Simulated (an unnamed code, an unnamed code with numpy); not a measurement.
## BAs: Seebeck coefficient, 300 K against p-type doping, fitted and tested on a withheld row

System: BAs, 1 B and 1 As in the cell, space group F-43m. Cell as run: a = 3.346, b = 3.346, c = 3.346 Å, angles 60.0, 60.0, 60.0°, 2 atoms. From the study “Band extrema and thermoelectric coefficients of BAs”.

Method: DFT LDA, scalar-relativistic, plane waves, PAW (unnamed code). Settings shared by all rows: cutoff 420 eV. The valence top is 3-fold degenerate, so holes have several branches whose masses depend on direction. Spin–orbit coupling, left out here, would split a branch off, which lowers the hole density of states and the p-type Seebeck coefficient. At 300 K and 1e18 cm⁻³ the holes give a Lorenz number of 2.43e-8 V²/K², against 1.86e-8 for one parabolic band: non-parabolic or further bands raise it, and so does an edge that the interpolation resolves poorly, so the value is rough. Semilocal functionals usually give gaps that are too small, and light masses that are too light along with them. Spin–orbit coupling is left out, which can shift and split bands of the heavier elements.

Boltzmann transport in rigid bands with a constant relaxation time, without phonon drag. Mean of the diagonal.

Results; the value marked ? is withheld:

| p-type doping (cm⁻³) | Seebeck coefficient, 300 K (μV/K) |
| --- | --- |
| 1.000e17 | 672.8 |
| 1.000e18 | 475.0 |
| 3.000e18 | ? |
| 1.000e19 | 282.6 |
| 1.000e20 | 139.2 |
| 3.000e20 | 77.6 |
| 1.000e21 | 29.3 |

**Question.** Fit the rows given and predict the Seebeck coefficient, 300 K at p-type doping = 3.000e18 cm⁻³.

**Law.** For a non-degenerate semiconductor the Seebeck coefficient moves by (k/e) ln 10 = 198 μV/K for each decade of carriers, a straight line in log10 n. Only rows with |S| over 200 μV/K (a picked bound, near the onset of degeneracy) and past any maximum of |S| are used. In symbols, S = c0 + c1 log10 n, with Seebeck coefficient, 300 K in μV/K.

**Fit.** Least squares on 3 rows: the means are 18 for log10 n and 476.8 for the value; the sums about the means are Sxx = 2 and Sxy = -390.2. So c1 = Sxy/Sxx = -195.1 and c0 = 476.8 − c1 × 18 = 3988.6.

| p-type doping (cm⁻³) | log10 n | computed | fit | computed − fit |
| --- | --- | --- | --- | --- |
| 1.000e17 | 17 | 672.8 | 671.90 | 0.90 |
| 1.000e18 | 18 | 475.0 | 476.80 | -1.80 |
| 1.000e19 | 19 | 282.6 | 281.70 | 0.90 |

The slope is -195 μV/K a decade, 98 % of the non-degenerate 198.

**Prediction.** At p-type doping = 3.000e18 cm⁻³, log10 n = 18.477, so the law predicts 383.74 μV/K. The computed value is 381.5 μV/K, 2.24 below the prediction (0.6 % of it). The row lies between fitted rows, so this is an interpolation.

Measured cost of this study's runs, whether or not they are used above (unnamed code, LDA, BAs, 2 atoms, cutoff 420 eV), all on 1 × NVIDIA GB200 with 16 threads of Arm Neoverse V2, shared host:

| run | k-mesh | dense mesh | runs | wall time |
| --- | --- | --- | --- | --- |
| SCF | 6×6×6 | – | 1 | 1.7 s |
| cell relaxation | 10×10×10 | – | 2 | 2.2 to 3.3 s each |
| SCF, dense-mesh levels and bands, from a saved state | 10×10×10 | 18×18×18 | 1 | 1.7 s |
| SCF and states at listed k-points, from a saved state | 10×10×10 | – | 3 | 1.4 to 2.1 s each |

[Hosts, paths, dates, database ids (printed as entryN), source tags and the programs' standing remarks are cut or masked in the printed files.]
